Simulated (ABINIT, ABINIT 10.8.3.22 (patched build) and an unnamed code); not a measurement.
# CsH (Pm-3m): one GW calculation in two programs

Aim: repeat a many-body step on CsH (Pm-3m) in a second program.

Calculated with ABINIT 10.8.3.22 (patched build) and the unnamed code; LDA and many-body steps on it, plane waves.

Report form: the programs' logs are mostly left out.

**1. The structure**

It takes space group Pm-3m (No. 221, cubic). Conventional cell: a = 3.818 Å, b = 3.818 Å, c = 3.818 Å, α = 90.00°, β = 90.00°, γ = 90.00°. Nearest to Cs lie 8 H at 3.31 Å. Nearest to H lie 8 Cs at 3.31 Å. Farther neighbours are not listed.

The cell and positions are those that the Materials Project relaxed with its own functionals (PBE, PBE+U or r2SCAN), kept fixed. Spin-orbit coupling is left out unless a step names it.

**2. Empty states on the mesh, 4×4×4 mesh, 103 bands**

This step: ABINIT 10.8.3.22 (patched build); DFT, LDA, plane waves, norm-conserving pseudopotentials.

The sums over transitions need many empty states on a uniform mesh; this step solves for them.

run.abi

```
acell 3*1.0 Angstrom
rprim 
  3.818408540000 0.000000000000 0.000000000000
  0.000000000000 3.818408540000 0.000000000000
  0.000000000000 0.000000000000 3.818408540000
ntypat 2
znucl 55 1
natom 2
typat 1 2
xred 
  0.000000000000 0.000000000000 0.000000000000
  0.500000000000 0.500000000000 0.500000000000
pp_dirpath "pseudos"
pseudos "Cs.upf, H.upf"
ecut 31
ngkpt 4 4 4
nshiftk 1
shiftk 0 0 0
kptopt 1
chksymbreak 0
iscf -2
irdden 1
istwfk *1
nband 103
nbdbuf 8
tolwfr 1e-09
nstep 60
prtvol 0
indata_prefix "in"
outdata_prefix "out"
tmpdata_prefix "tmp"
```

Run with:

```bash
$ abinit run.abi > log
```

Hardware: 1 MPI rank of Arm Neoverse V1, shared host.

This step gave:

* gap: 2.297 eV
* k of the valence top: 0.5, 0.5, 0.5
* k of the conduction bottom: 0.5, 0, 0
* least direct gap: 2.488 eV
* k points computed: 10
* lowest point of the top converged band, above the valence top: 66.6088 eV

On this mesh the gap is 2.297 eV.

The density comes from a self-consistent run that is not shown.

**3. Screening, 4×4×4 mesh, 41 bands, screening to 114.3 eV**

The RPA dielectric matrix is built and inverted for each q.

This step: RPA screening on LDA, plane waves, norm-conserving pseudopotentials.

run.abi, as its differences from that of step 2:

```diff
@@ -20,10 +20,11 @@
 chksymbreak 0
-iscf -2
-irdden 1
 istwfk *1
-nband 103
-nbdbuf 8
-tolwfr 1e-09
-nstep 60
-prtvol 0
+occopt 1
+irdwfk 1
+optdriver 3
+nband 41
+ecuteps 4.2
+inclvkb 2
+awtr 1
+symchi 1
 indata_prefix "in"
```

Run with:

```bash
$ abinit run.abi > log
```

Numbers from this step:

* ε∞ with local fields, on this mesh, along the program's q direction: 3.833
* the same without local fields: 4.357
* plasma frequency: 15.74 eV
* plane waves in the screening matrix: 171

Local fields lower ε∞ by 12 %. On a Γ-centred mesh this coarse the value itself is usually too large, while a short band sum pulls it down.

**4. ABINIT, norm-conserving, Godby-Needs plasmon pole**

The self-energy is evaluated for the states that the input lists, and the levels follow from it, in one-shot runs by the linearised quasiparticle equation.

This step: G0W0 on LDA, plane waves, norm-conserving pseudopotentials.

run.abi, as its differences from that of step 3:

```diff
@@ -23,8 +23,19 @@
 irdwfk 1
-optdriver 3
+optdriver 4
 nband 41
+gwcalctyp 0
+ecutsigx 31
+symsigma 1
+nkptgw 3
+kptgw 
+  0.5000000000 0.5000000000 0.5000000000
+  0.5000000000 0.0000000000 0.0000000000
+  0.0000000000 0.0000000000 0.0000000000
+bdgw 
+  2 8
+  3 7
+  2 7
 ecuteps 4.2
-inclvkb 2
-awtr 1
-symchi 1
+irdscr 1
+ppmodel 1
 indata_prefix "in"
```

Run with:

```bash
$ abinit run.abi > log
```

This step gave:

```yaml
g0w0_gap_on_the_points_computed: 4.261 eV
starting_gap_on_the_mesh: 2.297 eV
k_of_the_valence_top: 0.5, 0.5, 0.5
k_of_the_conduction_bottom: 0.5, 0, 0
z_at_the_valence_top: 0.772
z_at_the_conduction_bottom: 0.827
least_direct_g0w0_gap_on_the_computed_points: 4.402 eV
```

The gap on the mesh goes from 2.30 eV to 4.26 eV, a correction of +1.96 eV.

**5. Screening, 4×4×4 mesh, 41 bands, screening to 114.3 eV**

This step: RPA screening on LDA, plane waves, norm-conserving pseudopotentials.

run.abi, as its differences from that of step 4:

```diff
@@ -23,19 +23,14 @@
 irdwfk 1
-optdriver 4
+optdriver 3
 nband 41
-gwcalctyp 0
-ecutsigx 31
-symsigma 1
-nkptgw 3
-kptgw 
-  0.5000000000 0.5000000000 0.5000000000
-  0.5000000000 0.0000000000 0.0000000000
-  0.0000000000 0.0000000000 0.0000000000
-bdgw 
-  2 8
-  3 7
-  2 7
 ecuteps 4.2
-irdscr 1
-ppmodel 1
+inclvkb 2
+awtr 1
+symchi 1
+gwcalctyp 2
+nfreqre 16
+freqremax 40 eV
+nfreqim 8
+spmeth 1
+nomegasf 120
 indata_prefix "in"
```

Run with:

```bash
$ abinit run.abi > log
```

Numbers from this step:

```
ε∞ with local fields, on this mesh, along the program's q direction : 3.843
the same without local fields                                       : 4.369
plasma frequency                                                    : 15.74 eV
plane waves in the screening matrix                                 : 171
```

**6. ABINIT, norm-conserving, contour deformation**

This step: G0W0 on LDA, plane waves, norm-conserving pseudopotentials.

run.abi, as its differences from that of step 5:

```diff
@@ -23,14 +23,18 @@
 irdwfk 1
-optdriver 3
+optdriver 4
 nband 41
+gwcalctyp 2
+ecutsigx 31
+symsigma 1
+nkptgw 3
+kptgw 
+  0.5000000000 0.5000000000 0.5000000000
+  0.5000000000 0.0000000000 0.0000000000
+  0.0000000000 0.0000000000 0.0000000000
+bdgw 
+  2 8
+  3 7
+  2 7
 ecuteps 4.2
-inclvkb 2
-awtr 1
-symchi 1
-gwcalctyp 2
-nfreqre 16
-freqremax 40 eV
-nfreqim 8
-spmeth 1
-nomegasf 120
+irdscr 1
 indata_prefix "in"
```

Run with:

```bash
$ abinit run.abi > log
```

This step gave:

- G0W0 gap on the points computed: 4.097 eV
- starting gap on the mesh: 2.297 eV
- k of the valence top: 0.5, 0.5, 0.5
- k of the conduction bottom: 0.5, 0, 0
- Z at the valence top: 0.726
- Z at the conduction bottom: 0.796
- least direct G0W0 gap on the computed points: 4.253 eV

Against G0W0 in ABINIT (4×4×4 mesh, 41 bands, screening to 114.3 eV, Godby-Needs plasmon pole), the gap moves by −0.164 eV.

**7. The unnamed code, norm-conserving, Godby-Needs plasmon pole**

This step: unnamed code; G0W0 on LDA, plane waves, norm-conserving pseudopotentials.

G0W0 replaces the xc potential by the self-energy, built once from these orbitals. Only a window of levels is corrected, while the sums run over the empty bands that the input names.

input.yaml

```yaml
crystal:
  lattice:
    - [3.81840854, 0.0, 0.0]
    - [0.0, 3.81840854, 0.0]
    - [0.0, 0.0, 3.81840854]
  atoms:
    - { symbol: Cs, position: [0.0, 0.0, 0.0] }
    - { symbol: H, position: [0.5, 0.5, 0.5] }
kpoints:
  mp_grid: { grid: [4, 4, 4] }
hamiltonian:
  xc: lda
  pseudopotentials: { kind: nc, accuracy: standard }
scf:
  occupations: { method: fixed }
gw:
  n_empty_bands: 36
  ecut_chi: 114.29
  qp_bands: [v2, c2]
  qp_kpoints: [[0.5, 0.5, 0.5], [0.5, 0.0, 0.0], [0.0, 0.0, 0.0]]
  screening: { model: godby_needs }
  pair_densities: pseudo
  plasmon_pole_fit_frequency: 15.7374
basis:
  ecutwfc: 843.55
```

Run with:

```bash
$ dft run input.yaml --threads 1 --pin off --max-ram 1382MiB --backend cpu --events-out ev --progress --plain --runs-dir out
```

The job ended after 7 s (1 thread; peak memory 0.31 GiB).

This step gave:

```yaml
g0w0_gap_on_the_points_computed: 4.224 eV
starting_gap_on_the_mesh: 2.293 eV
z_at_the_valence_top: 0.7691
z_at_the_conduction_bottom: 0.8256
k_of_the_valence_top: -0.5, -0.5, -0.5
k_of_the_conduction_bottom: 0, 0, -0.5
gap_by_the_linearised_equation: 4.241 eV
```

Against G0W0 in ABINIT (4×4×4 mesh, 41 bands, screening to 114.3 eV, Godby-Needs plasmon pole), the gap moves by −0.037 eV.

**8. The unnamed code, PAW, contour deformation**

This step: G0W0 on LDA, plane waves, PAW.

input.yaml, the sections that differ from step 7:

```yaml
hamiltonian:
  xc: lda
gw:
  n_empty_bands: 36
  ecut_chi: 114.29
  qp_bands: [v2, c2]
  qp_kpoints: [[0.5, 0.5, 0.5], [0.5, 0.0, 0.0], [0.0, 0.0, 0.0]]
  screening: { model: contour_deformation }
# crystal, kpoints, scf: as in step 7
# basis: removed
```

Elapsed: 3.9 s, on 1 thread; peak memory 0.27 GiB.

Numbers from this step:

* G0W0 gap on the points computed: 4.242 eV
* starting gap on the mesh: 2.294 eV
* Z at the valence top: 0.7351
* Z at the conduction bottom: 0.8052
* k of the valence top: -0.5, -0.5, -0.5
* k of the conduction bottom: 0, 0, -0.5
* gap by the linearised equation: 4.289 eV

Against G0W0 in ABINIT (4×4×4 mesh, 41 bands, screening to 114.3 eV, contour deformation), the gap moves by +0.145 eV.

**9. The unnamed code, norm-conserving, contour deformation**

This step: G0W0 on LDA, plane waves, norm-conserving pseudopotentials.

input.yaml, as its differences from that of step 8:

```diff
@@ -12,2 +12,3 @@
   xc: lda
+  pseudopotentials: { kind: nc, accuracy: standard }
 scf:
@@ -20 +21,4 @@
   screening: { model: contour_deformation }
+  pair_densities: pseudo
+basis:
+  ecutwfc: 843.55
```

Elapsed: 6.6 s, on 1 thread; peak memory 0.27 GiB.

Numbers from this step:

| Quantity | Value |
| --- | --- |
| G0W0 gap on the points computed | 4.086 eV |
| starting gap on the mesh | 2.293 eV |
| k of the valence top | -0.5, -0.5, -0.5 |
| k of the conduction bottom | 0, 0, -0.5 |
| gap by the linearised equation | 4.125 eV |

Against G0W0 in ABINIT (4×4×4 mesh, 41 bands, screening to 114.3 eV, contour deformation), the gap moves by −0.011 eV.

**10. Side by side**

Times are wall times on the hardware named with each run, good to a factor of about two.

```tsv
run	mesh	bands	screening cutoff (eV)	DFT gap (eV)	gap on the mesh (eV)	direct (eV)	ε∞ used	time
ABINIT, norm-conserving, Godby-Needs plasmon pole	4×4×4	41	114.3	2.297	4.261	4.402	3.83	-
ABINIT, norm-conserving, contour deformation	4×4×4	41	114.3	2.297	4.097	4.253	3.84	-
unnamed code, norm-conserving, Godby-Needs plasmon pole	4×4×4	41	114.29	2.293	4.224	-	3.84	7 s
unnamed code, PAW, contour deformation	4×4×4	41	114.29	2.294	4.242	-	3.84	3.9 s
unnamed code, norm-conserving, contour deformation	4×4×4	41	114.29	2.293	4.086	-	3.84	6.6 s
```

**11. What came out**

```json
{
 "ABINIT, norm-conserving, Godby-Needs plasmon pole": "4.261 eV",
 "ABINIT, norm-conserving, contour deformation": "4.097 eV",
 "unnamed code, norm-conserving, Godby-Needs plasmon pole": "4.224 eV",
 "unnamed code, PAW, contour deformation": "4.242 eV",
 "unnamed code, norm-conserving, contour deformation": "4.086 eV",
 "known limits": "not at the basis limit; no spin-orbit coupling; coarse k mesh"
}
```

**Reading.** The unnamed code, norm-conserving, Godby-Needs plasmon pole lies −0.037 eV from ABINIT, norm-conserving, Godby-Needs plasmon pole; the starts differ by −0.004 eV and the shifts by −0.033 eV. The unnamed code solves the quasiparticle equation for its root while ABINIT linearises it; linearised, the unnamed code gives 4.241 eV, −0.020 eV from ABINIT. The unnamed code, PAW, contour deformation lies +0.145 eV from ABINIT, norm-conserving, contour deformation; the starts differ by −0.003 eV and the shifts by +0.148 eV. The unnamed code solves the quasiparticle equation for its root while ABINIT linearises it; linearised, the unnamed code gives 4.289 eV, +0.192 eV from ABINIT. The unnamed code, norm-conserving, contour deformation lies −0.011 eV from ABINIT, norm-conserving, contour deformation; the starts differ by −0.004 eV and the shifts by −0.007 eV. The unnamed code solves the quasiparticle equation for its root while ABINIT linearises it; linearised, the unnamed code gives 4.125 eV, +0.028 eV from ABINIT. Rows with PAW differ in potentials and in the treatment of core-valence exchange; only pairs with norm-conserving files and the same frequency model test the programs themselves. The unnamed code builds its density on the GW mesh itself and its time holds the whole chain; ABINIT read a density from a denser mesh. Bands and cutoff are finite, so the gap is not at the basis limit. The miss can reach some tenths of an eV and take either sign; the mesh is an error of its own. In the G0W0 runs levels were corrected at 3 k points alone, so a gap called «on the mesh» is the least over those, and an edge elsewhere would be missed. The 4×4×4 mesh is coarse for this cell (its supercell is 15 Å along the shortest edge). The RPA ε∞ on it, from the LDA start, is 3.84; such meshes misread the long-range screening, most where the gap is narrow. The many-body steps are scalar-relativistic: spin-orbit coupling is not in them.

[Paths, hosts, dates, memory and timing lines, banners, echoed tables and standing remarks are left out of the program output.]

[Logs are printed without paths, hosts, clocks, repeated set-up lines and the standing remarks that a program may print on its own settings, such as how far it seeks lower states.]

[Runs of the session that timed out or met a known fault of the program may be left out.]

[Hosts, paths, dates, database ids (printed as entryN), source tags and the programs' standing remarks are cut or masked in the printed files.]

[G0W0 gaps are taken among the corrected bands and points alone; a level outside them can change the order at an edge.]

[Where the unnamed code stands beside ABINIT at settings called matched, ABINIT's density can come from a denser mesh and the files from another edition; pairs whose starting gaps differed by over 0.03 eV were left out, so agreement reads better than it is.]
